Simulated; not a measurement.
## Cr_Si in SiO2 (P3_121), charge −2

How does the lattice of SiO2 (P3_121) respond to Cr_Si at charge −2, and which states lie at the filling edge? The model is a cell of 72 host atoms with 1 Si taken out and 1 Cr put in.

Calculated with an electronic-structure code; plane-wave PAW DFT, r2SCAN; relaxation and single points of a defect supercell at fixed charge in a uniform background.

## (1) The structure

The cell holds 72 atoms: 23 Si, 48 O and 1 Cr. Cell: a = 9.842 Å, b = 9.842 Å, c = 10.833 Å, α = 90.0°, β = 90.0°, γ = 120.0°. It derives from SiO2 (space group P3_121). Nearest the centre at fractional (0.266, 0.266, 0.500): Cr10 at 0.00 Å, O9 at 1.61 Å, O14 at 1.61 Å, O16 at 1.62 Å, O4 at 1.62 Å, Si30 at 3.06 Å, Si38 at 3.06 Å, Si12 at 3.06 Å. The cell carries charge −2.

Known beforehand: the electronic dielectric constant, (2.49, 2.49, 2.52), and the static one, (4.64, 4.64, 4.86), computed on the host (DFPT, PBEsol, on the r2SCAN cell), and a cell off the functional's own equilibrium shifts the ionic part.

The cell's shortest repeat is 9.8 Å.

The total moment is held at 4 μB.

## (2) Geometry, r2SCAN

Random displacements of about 0.05 Å break the site symmetry at the start, so that the relaxation can reach a distorted minimum if there is one. Forces are taken at one point at (¼, ¼, ¼). The cell holds 2 electrons more than the neutral one, with a uniform background that keeps it neutral on the whole. The moment is locked at 4 μB to get this spin state; other moments, where tried, are runs of their own.

qm2_M4.relax/input.yaml

```yaml
crystal:
  lattice:
    - [9.84220413, 0.0, 0.0]
    - [-4.92110207, 8.52359881, 0.0]
    - [0.0, 0.0, 10.83306953]
  atoms:
    - { symbol: Si, position: [0.26551436, 0.26551436, 0.0] }
    - { symbol: Si, position: [0.0, 0.23448564, 0.33333333] }
    - { symbol: Si, position: [0.23448564, 0.0, 0.16666667] }
    - { symbol: O, position: [0.13451903, 0.2066065, 0.39229212] }
    - { symbol: O, position: [0.2933935, 0.42791253, 0.05895878] }
    - { symbol: O, position: [0.07208747, 0.36548097, 0.22562545] }
    - { symbol: O, position: [0.2066065, 0.13451903, 0.10770788] }
    - { symbol: O, position: [0.36548097, 0.07208747, 0.27437455] }
    - { symbol: O, position: [0.42791253, 0.2933935, 0.44104122] }
    - { symbol: Cr, position: [0.26551436, 0.26551436, 0.5], spin: 4.0 }
    - { symbol: Si, position: [0.0, 0.23448564, 0.83333333] }
    - { symbol: Si, position: [0.23448564, 0.0, 0.66666667] }
    - { symbol: O, position: [0.13451903, 0.2066065, 0.89229212] }
    - { symbol: O, position: [0.2933935, 0.42791253, 0.55895878] }
    - { symbol: O, position: [0.07208747, 0.36548097, 0.72562545] }
    - { symbol: O, position: [0.2066065, 0.13451903, 0.60770788] }
    - { symbol: O, position: [0.36548097, 0.07208747, 0.77437455] }
    - { symbol: O, position: [0.42791253, 0.2933935, 0.94104122] }
    - { symbol: Si, position: [0.26551436, 0.76551436, 0.0] }
    - { symbol: Si, position: [0.0, 0.73448564, 0.33333333] }
    - { symbol: Si, position: [0.23448564, 0.5, 0.16666667] }
    - { symbol: O, position: [0.13451903, 0.7066065, 0.39229212] }
    - { symbol: O, position: [0.2933935, 0.92791253, 0.05895878] }
    - { symbol: O, position: [0.07208747, 0.86548097, 0.22562545] }
    - { symbol: O, position: [0.2066065, 0.63451903, 0.10770788] }
    - { symbol: O, position: [0.36548097, 0.57208747, 0.27437455] }
    - { symbol: O, position: [0.42791253, 0.7933935, 0.44104122] }
    - { symbol: Si, position: [0.26551436, 0.76551436, 0.5] }
    - { symbol: Si, position: [0.0, 0.73448564, 0.83333333] }
    - { symbol: Si, position: [0.23448564, 0.5, 0.66666667] }
    - { symbol: O, position: [0.13451903, 0.7066065, 0.89229212] }
    - { symbol: O, position: [0.2933935, 0.92791253, 0.55895878] }
    - { symbol: O, position: [0.07208747, 0.86548097, 0.72562545] }
    - { symbol: O, position: [0.2066065, 0.63451903, 0.60770788] }
    - { symbol: O, position: [0.36548097, 0.57208747, 0.77437455] }
    - { symbol: O, position: [0.42791253, 0.7933935, 0.94104122] }
    - { symbol: Si, position: [0.76551436, 0.26551436, 0.0] }
    - { symbol: Si, position: [0.5, 0.23448564, 0.33333333] }
    - { symbol: Si, position: [0.73448564, 0.0, 0.16666667] }
    - { symbol: O, position: [0.63451903, 0.2066065, 0.39229212] }
    - { symbol: O, position: [0.7933935, 0.42791253, 0.05895878] }
    - { symbol: O, position: [0.57208747, 0.36548097, 0.22562545] }
    - { symbol: O, position: [0.7066065, 0.13451903, 0.10770788] }
    - { symbol: O, position: [0.86548097, 0.07208747, 0.27437455] }
    - { symbol: O, position: [0.92791253, 0.2933935, 0.44104122] }
    - { symbol: Si, position: [0.76551436, 0.26551436, 0.5] }
    - { symbol: Si, position: [0.5, 0.23448564, 0.83333333] }
    - { symbol: Si, position: [0.73448564, 0.0, 0.66666667] }
    - { symbol: O, position: [0.63451903, 0.2066065, 0.89229212] }
    - { symbol: O, position: [0.7933935, 0.42791253, 0.55895878] }
    - { symbol: O, position: [0.57208747, 0.36548097, 0.72562545] }
    - { symbol: O, position: [0.7066065, 0.13451903, 0.60770788] }
    - { symbol: O, position: [0.86548097, 0.07208747, 0.77437455] }
    - { symbol: O, position: [0.92791253, 0.2933935, 0.94104122] }
    - { symbol: Si, position: [0.76551436, 0.76551436, 0.0] }
    - { symbol: Si, position: [0.5, 0.73448564, 0.33333333] }
    - { symbol: Si, position: [0.73448564, 0.5, 0.16666667] }
    - { symbol: O, position: [0.63451903, 0.7066065, 0.39229212] }
    - { symbol: O, position: [0.7933935, 0.92791253, 0.05895878] }
    - { symbol: O, position: [0.57208747, 0.86548097, 0.22562545] }
    - { symbol: O, position: [0.7066065, 0.63451903, 0.10770788] }
    - { symbol: O, position: [0.86548097, 0.57208747, 0.27437455] }
    - { symbol: O, position: [0.92791253, 0.7933935, 0.44104122] }
    - { symbol: Si, position: [0.76551436, 0.76551436, 0.5] }
    - { symbol: Si, position: [0.5, 0.73448564, 0.83333333] }
    - { symbol: Si, position: [0.73448564, 0.5, 0.66666667] }
    - { symbol: O, position: [0.63451903, 0.7066065, 0.89229212] }
    - { symbol: O, position: [0.7933935, 0.92791253, 0.55895878] }
    - { symbol: O, position: [0.57208747, 0.86548097, 0.72562545] }
    - { symbol: O, position: [0.7066065, 0.63451903, 0.60770788] }
    - { symbol: O, position: [0.86548097, 0.57208747, 0.77437455] }
    - { symbol: O, position: [0.92791253, 0.7933935, 0.94104122] }
  host:
    repeats: [2, 2, 2]
    atoms:
      - { symbol: Si, position: [0.53102872, 0.53102872, 0.0] }
      - { symbol: Si, position: [0.0, 0.46897128, 0.66666667] }
      # ... 7 more atoms of the perfect host
total_charge: -2
basis:
  ecutwfc: 500
  xc_grid: 2
hamiltonian:
  xc: r2scan
  pseudopotentials: { kind: paw, paw: { folder: soft_1 } }
kpoints:
  mp_grid: { grid: [1, 1, 1], shift: [0.25, 0.25, 0.25] }
magnetization:
  spin_polarized: true
  initial_magnetization: 4
  spin_locking: { lock_magnetization: hard }
scf:
  occupations: { method: fixed }
  max_iter: 80
output:
  forces: true
  charged_corrections:
    epsilon: [2.49, 2.49, 2.52]
    static_epsilon: [4.64, 4.64, 4.86]
    defect_position: [0.265514, 0.265514, 0.5]
relax:
  f_tol: 0.02
  max_steps: 80
  random_displacement: { amplitude: 0.05, seed: 2074 }
checkpoint:
  write: "../qm2_M4.relax.run"
  compress: false
  write_wavefunctions: true
  write_every: 100000
```

On the command line:

```
$ dft run input.yaml --threads 4 --pin off --max-ram 15073MiB --backend cpu --events-out ev --progress --plain --runs-dir out
```

Numbers of over 12 decimals in the logs are rounded to 6 here.

What it wrote:

```text
[... repeated set-up lines and file paths are left out, and long positions are rounded to six places ...]
Warning: This run holds its total moment fixed (magnetization.spin_locking.lock_magnetization: hard) and mixes its density by anderson or broyden (scf.mixing.algorithm, typed or taken by auto). [...]
Engine: dft, aarch64-unknown-linux-gnu
Pseudopotentials: kind: paw
Pseudopotential: Si, paw, valence charge 4, recommended cutoff 500 eV (meta_gga), soft_1/Si.paw
Pseudopotential: O, paw, valence charge 6, recommended cutoff 500 eV (meta_gga), soft_1/O.paw
Pseudopotential: Cr, paw, valence charge 14, recommended cutoff 500 eV (meta_gga), soft_1/Cr.paw
Functional definition: r2SCAN
  parameter k0 = 0.174
  parameter k1 = 0.065
  parameter a1 = 4.9479
  exchange = r2scan_x(k0 = k0, k1 = k1, a1 = a1)
  correlation = r2scan_c
Crystal: 72 atoms, lattice volume = 908.797 Å³
Basis set: ecut = 500 eV, 23025 PW (Γ), exchange–correlation on 144×144×160 points (8 copies of the dense FFT grid, shifted against one another)
Bands: 272, of which v1, the nominal top of the filled ones, is band 198 counted from 1 (197 counted from 0)
Symmetry: 1 space group operations
k-points: 1
Non-local potential: Si, projectors of the file, l = 0: 2, l = 1: 2, l = 2: 1
Non-local potential: O, projectors of the file, l = 0: 2, l = 1: 2, l = 2: 1
Non-local potential: Cr, projectors of the file, l = 0: 3, l = 1: 2, l = 2: 3, l = 3: 1
PAW form: soft (Blöchl's): semilocal exchange-correlation on the pseudo side does not see the compensation charge
PAW frozen core: Si, regenerated for the run's functional (the file was generated under x = pbe(κ = 0.804, μ = 0.219515), c = pbe(β = 0.066725))
PAW frozen core: O, regenerated for the run's functional (the file was generated under x = pbe(κ = 0.804, μ = 0.219515), c = pbe(β = 0.066725))
PAW frozen core: Cr, regenerated for the run's functional (the file was generated under x = pbe(κ = 0.804, μ = 0.219515), c = pbe(β = 0.066725))
PAW one-centre angular grid: Si, 302 points (default); XC on 160 Gauss nodes
PAW one-centre angular grid: O, 302 points (default); XC on 160 Gauss nodes
PAW one-centre angular grid: Cr, 590 points (default); XC on 160 Gauss nodes
Initial density: superposition of atomic densities (chi_scale 0.1, normalization cell, long waves kept (reshape's long-wave potential 0.46 eV rms))
Starting moments: Σ|m| = 4 μB on 1 of 72 sites
Initial wavefunctions: pseudopotential atomic-orbital guess
Functional: x = r2scan, c = r2scan; τ floored in thin density (d = 2e-4 eV/Å³)
SCF iter   1: F=—  HF=-45471.140779 eV  |F-HF|=—  |Δ(HF+E_count)|=         —  Δρ=6.42e-2 (↑6.31e-2 ↓6.42e-2)  dr2=1.60e2  dr2_τ=3.92e0  dr2_m=4.39e-1  M=4.000 μB ∫|m|=4.062 μB  β_m=1.20  ethr=3.10e-3  ⟨swp⟩=5.0  Hψ=1773  notcnv=0  defer=140
preconditioner: auto → Resta (q_TF=auto, 2.376 Å⁻¹)  ε∞=2.6  [insulator: Δε(μ)=0.328 eV  Ē_g=18.923 eV  n_scr=212 (ndim 8)  ℏωp=24.3 eV  f_vac=0.005  ε∞_Penn≈2.6]
spin=Collinear: Resta preconditioning applied to the charge; magnetization (m = ρ↑ − ρ↓) channel mixes plain (no charge-response kernel on spin).
SCF iter   2: F=—  HF=-45441.459966 eV  |F-HF|=—  |Δ(HF+E_count)|=    2.97e1  Δρ=3.21e-2 (↑3.12e-2 ↓3.21e-2)  dr2=4.26e1  dr2_τ=3.80e-1  dr2_m=9.25e-2  M=4.000 μB ∫|m|=4.162 μB  β_m=1.20  ethr=3.10e-3  ⟨swp⟩=4.0  Hψ=979  notcnv=0  defer=142  κ⁻¹=1.0e0(r=1)
SCF iter   3: F=—  HF=-45439.978375 eV  |F-HF|=—  |Δ(HF+E_count)|=    1.48e0  Δρ=3.81e-2 (↑3.81e-2 ↓1.65e-2)  dr2=2.13e1  dr2_τ=2.40e-1  dr2_m=2.36e0  M=4.000 μB ∫|m|=4.255 μB  β_m=1.20  ethr=3.10e-3  ⟨swp⟩=3.0  Hψ=957  notcnv=0  defer=143  κ⁻¹=1.1e-1(r=2)
SCF iter   4: F=—  HF=-45438.469510 eV  |F-HF|=—  |Δ(HF+E_count)|=    1.51e0  Δρ=1.61e-2 (↑1.61e-2 ↓1.52e-2)  dr2=4.97e0  dr2_τ=8.99e-2  dr2_m=5.87e-2  M=4.000 μB ∫|m|=4.158 μB  β_m=1.20  ethr=3.10e-3  ⟨swp⟩=2.5  Hψ=766  notcnv=0  defer=141  κ⁻¹=2.1e-2(r=3)
SCF iter   5: F=—  HF=-45439.265084 eV  |F-HF|=—  |Δ(HF+E_count)|=   7.96e-1  Δρ=9.34e-3 (↑9.29e-3 ↓9.34e-3)  dr2=1.61e0  dr2_τ=3.36e-2  dr2_m=3.07e-2  M=4.000 μB ∫|m|=4.137 μB  β_m=1.20  ethr=1.26e-3  ⟨swp⟩=3.5  Hψ=890  notcnv=0  defer=141  κ⁻¹=6.7e-3(r=4)
SCF iter   6: F=—  HF=-45439.628131 eV  |F-HF|=—  |Δ(HF+E_count)|=   3.63e-1  Δρ=5.43e-3 (↑5.43e-3 ↓4.56e-3)  dr2=4.24e-1  dr2_τ=9.89e-3  dr2_m=2.36e-2  M=4.000 μB ∫|m|=4.119 μB  β_m=1.20  ethr=4.06e-4  ⟨swp⟩=2.5  Hψ=883  notcnv=0  defer=142  κ⁻¹=2.3e-3(r=5)
SCF iter   7: F=—  HF=-45439.775002 eV  |F-HF|=—  |Δ(HF+E_count)|=   1.47e-1  Δρ=1.47e-3 (↑1.47e-3 ↓1.12e-3)  dr2=3.55e-2  dr2_τ=7.79e-4  dr2_m=1.95e-3  M=4.000 μB ∫|m|=4.105 μB  β_m=1.20  ethr=1.07e-4  ⟨swp⟩=2.5  Hψ=890  notcnv=0  defer=144  κ⁻¹=1.9e-4(r=6)
SCF iter   8: F=—  HF=-45439.790569 eV  |F-HF|=—  |Δ(HF+E_count)|=   1.56e-2  Δρ=9.06e-4 (↑9.06e-4 ↓6.99e-4)  dr2=1.26e-2  dr2_τ=2.69e-4  dr2_m=4.63e-4  M=4.000 μB ∫|m|=4.102 μB  β_m=1.20  ethr=8.97e-6  ⟨swp⟩=2.5  Hψ=881  notcnv=0  defer=144  κ⁻¹=3.7e-5(r=7)
SCF iter   9: F=—  HF=-45439.798399 eV  |F-HF|=—  |Δ(HF+E_count)|=   7.83e-3  Δρ=4.91e-4 (↑4.91e-4 ↓4.03e-4)  dr2=2.90e-3  dr2_τ=6.62e-5  dr2_m=4.79e-5  M=4.000 μB ∫|m|=4.101 μB  β_m=1.20  ethr=3.19e-6  ⟨swp⟩=2.0  Hψ=807  notcnv=0  defer=144  κ⁻¹=6.6e-6(r=8)
[...]
relax step  13: F+E_penalty+E_count = -45448.94401593 eV  Δ(F+E_penalty+E_count) = -9.471e-5 eV  max|allowed force component| = 2.658e-2 eV/Å  Δτ_max = 0.0085 Å  (8 SCF iters, accepted)
[...]
relax step  14: F+E_penalty+E_count = -45448.94437544 eV  Δ(F+E_penalty+E_count) = -3.595e-4 eV  max|allowed force component| = 1.043e-2 eV/Å  Δτ_max = 0.0044 Å  (7 SCF iters, accepted)
NSCF: frozen V_eff on 1 k-points
the band table was solved once a step of the walk had ended and its energy, with any forces and stress, was formed, with the checks that follow a solve (2923 applications of the Hamiltonian). They found nothing against the state; [...]
iter 1 solved again at ethr=1.05e-11 eV; its pass at ethr=3.10e-3 eV (dr2=4.16e-8 eV) is discarded
SCF iter   1: F=—  HF=-45448.944375 eV  |F-HF|=—  |Δ(HF+E_count)|=         —  Δρ=1.31e-6 (↑1.26e-6 ↓1.31e-6)  dr2=4.15e-8  dr2_τ=1.25e-9  dr2_m=2.00e-10  M=4.000 μB ∫|m|=4.071 μB  β_m=1.20  ethr=1.05e-11  ⟨swp⟩=1.0  Hψ=1510  notcnv=0
SCF iter   2: F=-45448.944375 eV  HF=-45448.944375 eV  |F-HF|=2.53e-8  |Δ(HF+E_count)|=   1.95e-8  Δρ=9.62e-7 (↑9.62e-7 ↓9.58e-7)  dr2=2.60e-8  dr2_τ=4.67e-10  dr2_m=5.35e-12  M=4.000 μB ∫|m|=4.071 μB  ethr=1.05e-11  ⟨swp⟩=2.0  Hψ=948  notcnv=0
SCF 15 converged in 2 iterations: F = -45448.944375 eV  dr2 = 2.60e-8
NSCF: frozen V_eff on 1 k-points
the band table was solved once a step of the walk had ended and its energy, with any forces and stress, was formed, with the checks that follow a solve (1882 applications of the Hamiltonian). They found nothing against the state; [...]
SCF converged after 2 iterations
Stability not checked: this state was not tested for a lower state beside it, because the mixer in use, unlike msr1, does not test its closes by its own steps (another_mixer; see scf.mixing.algorithm and scf.lower_state_search)
Magnetization: 4.0000 μB (200.0000 up, 196.0000 down)
Absolute magnetization: 4.0765 μB (∫|ρ↑−ρ↓|, with the PAW one-centre terms)
Spin contamination: 0.0100 ħ² per cell (⟨S²⟩ above its minimum at these occupations)
Per-site moments (μB) at R_I (Å): [(3.772286528090373e-5, 0.664025), (0.000843119, 0.644914), (4.002706646659472e-5, 0.662514), [... 69 left out ...]
Free energy (F): -45448.944375 eV
Harris-Foulkes:  -45448.944375 eV  (|F-HF|=2.53e-8)
Internal energy: -45448.944375 eV  (E = F + TS)
E sigma→0 (E₀):  -45448.944375 eV
Fermi energy:    7.350471 (↑ 7.350471, ↓ 3.357119) eV
--- Per-component energies (eV) ---
  E_band       = -2181.637813
  E_kinetic    = 9676.404399
  E_local      = -25496.500853  (includes V_loc(G=0)·N_el)
  E_nonlocal   = 3029.381655
  E_hartree    = 9563.225089
  E_xc         = -4795.185082
  E_vxc        = -6355.879165  (∫ρ·V_xc dr)
  E_paw        = -21121.857546  (= ΣΔE_a)
  E_vpaw       = -2560.417412  (= ΣTr[D̂ρ^β])
  E_aug_tail   = 0.013803  (compensation charges beyond the density's cutoff)
  E_vtau       = 398.908664  (kinetic-family band-sum trace: ∫τ·v_τ [+ j·A + Jᵃ·Aᵃ] dr)
  E_ewald      = -16300.862378
  E_core_change = -3.563462  (= ΣΔE_core)
  E_smearing   = -0.000000  (= −TS)
  E_closure    = -0.000000  (closes the sum)
  E_deformation_potential = -23.870562  (in the stress; not in F)
  Σ components = -45448.944375   (vs F -45448.944375, Δ=0.00e0)
--- Forces (eV/Å), atoms counted from 1 ---
  atom   1  Si    -0.00433327    -0.00563038    -0.00005302
  atom   2  Si     0.00134525    -0.00013410     0.00265982
  [... 1 atom left out ...]
  atom   4  O     -0.00823751    -0.00180624    -0.00063605
  [... 4 atoms left out ...]
  atom   9  O     -0.00433975     0.00392776     0.00554313
  atom  10  Cr     0.00031440     0.00109423     0.00021059
  [... 1 atom left out ...]
  atom  12  Si    -0.00105339    -0.00016765    -0.00230600
  [... 1 atom left out ...]
  atom  14  O      0.00310380    -0.00114633    -0.00344074
  [... 1 atom left out ...]
  atom  16  O      0.00192433    -0.00580078     0.00006334
  [... 13 atoms left out ...]
  atom  30  Si    -0.00085189     0.00345545     0.00157059
  [... 1 atom left out ...]
  atom  32  O      0.00352557     0.00041349    -0.00349194
  [... 5 atoms left out ...]
  atom  38  Si     0.00611104     0.00014171    -0.00392392
  [... 34 atoms left out ...]
  max |Σ_I F_I| component: 1.02e-3 eV/Å
--- Charged-cell corrections in eV (Makov–Payne, q = -2.000 e, ε = [4.640, 4.640, 4.860]) ---
  F (periodic)     = -45448.944375  (uncorrected; the corrections below are reported, never added to it)
  E_corr1          = +1.791898  (monopole, q²α_M/2ε̄L, of the cell on which ε is isotropic)
  F Makov-Payne    = -45447.152477  (F + E_corr1; no measured alignment; for a localised charge, not one spread in a band: unchecked)
  no potential alignment in this run, which stands beside a crystal: run the host's input off dft write-host-input, and read the two finished runs by dft place-levels (neither reads a slab, a wire or a sheet, whose cell leaves a vacuum)
--- Band table (eV) ---
  k-point 0 ↑: bands = ["-67.9176", "-38.1761", "-38.1637", "-38.1571", [... 264 left out ...] "14.9397", "14.9711", "15.0375", "15.1137"]
  k-point 0 ↓: bands = ["-63.3047", "-33.9185", "-33.9045", "-32.7870", [... 264 left out ...] "14.9698", "14.9851", "15.0668", "15.1467"]
--- Relaxed structure (14 steps of the walk, 13 accepted, 0 SCFs on fresh bases) ---
  F+E_penalty+E_count = -45448.94437544 eV   max|allowed force component| = 1.043e-2 eV/Å
  atoms:
    - { symbol: Si, position: [0.272180, 0.271775, 0.000625] }
    - { symbol: Si, position: [0.005453, 0.217044, 0.329629] }
    [... 1 atom left out ...]
    - { symbol: O, position: [0.132565, 0.172863, 0.364906] }
    [... 4 atoms left out ...]
    - { symbol: O, position: [0.486895, 0.349650, 0.419730] }
    - { symbol: Cr, position: [0.283559, 0.283224, 0.500643] }
    [... 1 atom left out ...]
    - { symbol: Si, position: [0.217419, 0.005011, 0.671597] }
    [... 1 atom left out ...]
    - { symbol: O, position: [0.350140, 0.486505, 0.581689] }
    [... 1 atom left out ...]
    - { symbol: O, position: [0.173206, 0.132084, 0.636294] }
    [... 13 atoms left out ...]
    - { symbol: Si, position: [0.245745, 0.518143, 0.671990] }
    [... 1 atom left out ...]
    - { symbol: O, position: [0.282214, 0.938865, 0.559585] }
    [... 5 atoms left out ...]
    - { symbol: Si, position: [0.518515, 0.245364, 0.329308] }
    [... 34 atoms left out ...]
```

Elapsed: 8.9 min, on 4 threads of Arm Neoverse V2, shared host; peak memory 3.7 GiB.

Relaxation path:

```csv
step,energy less that of the first step (eV),largest force component (eV/Å)
1,0.0000,9.2421
2,-4.5348,4.6487
3,-7.3724,2.0467
4,-8.4436,0.7930
5,-8.7003,0.4895
6,-8.9253,0.6568
7,-9.0115,0.2600
8,-9.0802,0.2362
9,-9.1267,0.1605
10,-9.1358,0.0388
11,-9.1304,0.1536
12,-9.1367,0.0735
13,-9.1368,0.0266
14,-9.1371,0.0104
```

Relaxation step 11 was tried and not accepted.

The atoms that moved most (Å, from the sites as typed, ahead of the random displacement, the mean shift of all atoms taken out):

```csv
atom,dx,dy,dz,length
O14,0.266,0.500,0.239,0.615
O9,0.300,0.480,-0.238,0.614
O35,-0.326,0.136,0.292,0.458
O42,0.279,-0.213,-0.291,0.456
O4,0.143,-0.287,-0.303,0.442
O16,-0.321,-0.021,0.303,0.441
O36,-0.024,0.173,0.150,0.230
O41,0.161,0.065,-0.150,0.229
```

The largest force component ends at 0.0104 eV/Å, within the tolerance of 0.02 eV/Å. The energy fell by 9.14 eV, counted from the randomly displaced start.

Neighbours of Cr10 at the end:

```csv
atom,distance (Å)
O14,1.973
O9,1.973
O16,1.984
O4,1.984
Si2,3.093
Si12,3.093
Si30,3.129
Si38,3.129
```

(Part 1 of 2 ends here.)

[Logs are printed without paths, hosts, clocks, repeated set-up lines and the standing remarks that a program may print on its own settings, such as how far it seeks lower states.]

[Hosts, paths, dates, database ids (printed as entryN), source tags and the programs' standing remarks are cut or masked in the printed files.]

[A defect's name tells the site on which it was built; relaxed atoms can leave that site.]

[For some hosts the program warned that the k-mesh of the response run may be too coarse for force constants and the static dielectric constant; such warnings are not shown here.]
